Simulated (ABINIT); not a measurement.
H4C (I-43m), treated twice.

It takes space group I-43m (No. 217, cubic). Conventional cell: a = 4.958 Å, b = 4.958 Å, c = 4.958 Å, α = 90.00°, β = 90.00°, γ = 90.00°. H has 1 C at 1.09 Å nearest. Nearest to C lie 4 H at 1.09 Å. Farther neighbours are not listed.

```cif
data_structure
_symmetry_space_group_name_H-M 'P 1'
_symmetry_Int_Tables_number 1
_cell_length_a 4.2936
_cell_length_b 4.2936
_cell_length_c 4.2936
_cell_angle_alpha 109.471
_cell_angle_beta 109.471
_cell_angle_gamma 109.471
_cell_volume 60.93
loop_
_atom_site_label
_atom_site_type_symbol
_atom_site_fract_x
_atom_site_fract_y
_atom_site_fract_z
_atom_site_occupancy
H1 H 0.00000 0.00000 0.74631 1
H2 H 0.74631 0.00000 0.00000 1
H3 H 0.00000 0.74631 0.00000 1
H4 H 0.25369 0.25369 0.25369 1
C5 C 0.00000 0.00000 0.00000 1
```

The cell and positions are those that the Materials Project relaxed with its own functionals (PBE, PBE+U or r2SCAN), kept fixed.

The first (ABINIT, G0W0 on LDA, norm-conserving files, 4×4×4 mesh, 29 bands, screening to 87.1 eV, Godby-Needs plasmon pole) moved the gap on the mesh from 7.29 eV to 11.60 eV.

What gap does the second give (ABINIT, QSGW on LDA, norm-conserving files, 4×4×4 mesh, 29 bands, screening to 87.1 eV, Godby-Needs plasmon pole, carried to self-consistency)?

13.22 eV, that is +1.62 eV from the first. Updating levels and orbitals weakens the screening, and without vertex terms the gap overshoots.

In the updated screening the q = 0 part is built from Kohn-Sham bands under a rigid shift, the other q from the quasiparticle levels.

Measured cost of this study's runs, whether or not they are used above (ABINIT, LDA, H4C, 5 atoms, cutoff 37 Ha), all on 4 MPI ranks of Arm Neoverse V1, shared host:

| run | k-mesh | bands | screening cutoff | frequencies | runs | wall time |
| --- | --- | --- | --- | --- | --- | --- |
| SCF | 6×6×6 | – | – | – | 1 | 7.1 s |
| states at fixed density | 4×4×4 | 33 | – | – | 1 | 8.2 s |
| screening | 4×4×4 | 29 | 3.2 Ha | plasmon pole | 1 | 3.7 s |
| G0W0 self-energy | 4×4×4 | 29 | 3.2 Ha | plasmon pole | 1 | 2.5 s |
| QSGW self-energy, one cycle | 4×4×4 | 29 | 3.2 Ha | plasmon pole | 6 | 30 to 31 s each |
| screening, one cycle | 4×4×4 | 29 | 3.2 Ha | plasmon pole | 10 | 2.3 to 3.4 s each |

Each time is that of one step. Some steps read the files of earlier runs, which need not all be listed here.

[Paths, hosts, dates, memory and timing lines, banners, echoed tables and standing remarks are left out of the program output.]

[Logs are printed without paths, hosts, clocks, repeated set-up lines and the standing remarks that a program may print on its own settings, such as how far it seeks lower states.]

[Runs of the session that timed out or met a known fault of the program may be left out.]

[Hosts, paths, dates, database ids (printed as entryN), source tags and the programs' standing remarks are cut or masked in the printed files.]

[G0W0 gaps are taken among the corrected bands and points alone; a level outside them can change the order at an edge.]

[Where the unnamed code stands beside ABINIT at settings called matched, ABINIT's density can come from a denser mesh and the files from another edition; pairs whose starting gaps differed by over 0.03 eV were left out, so agreement reads better than it is.]
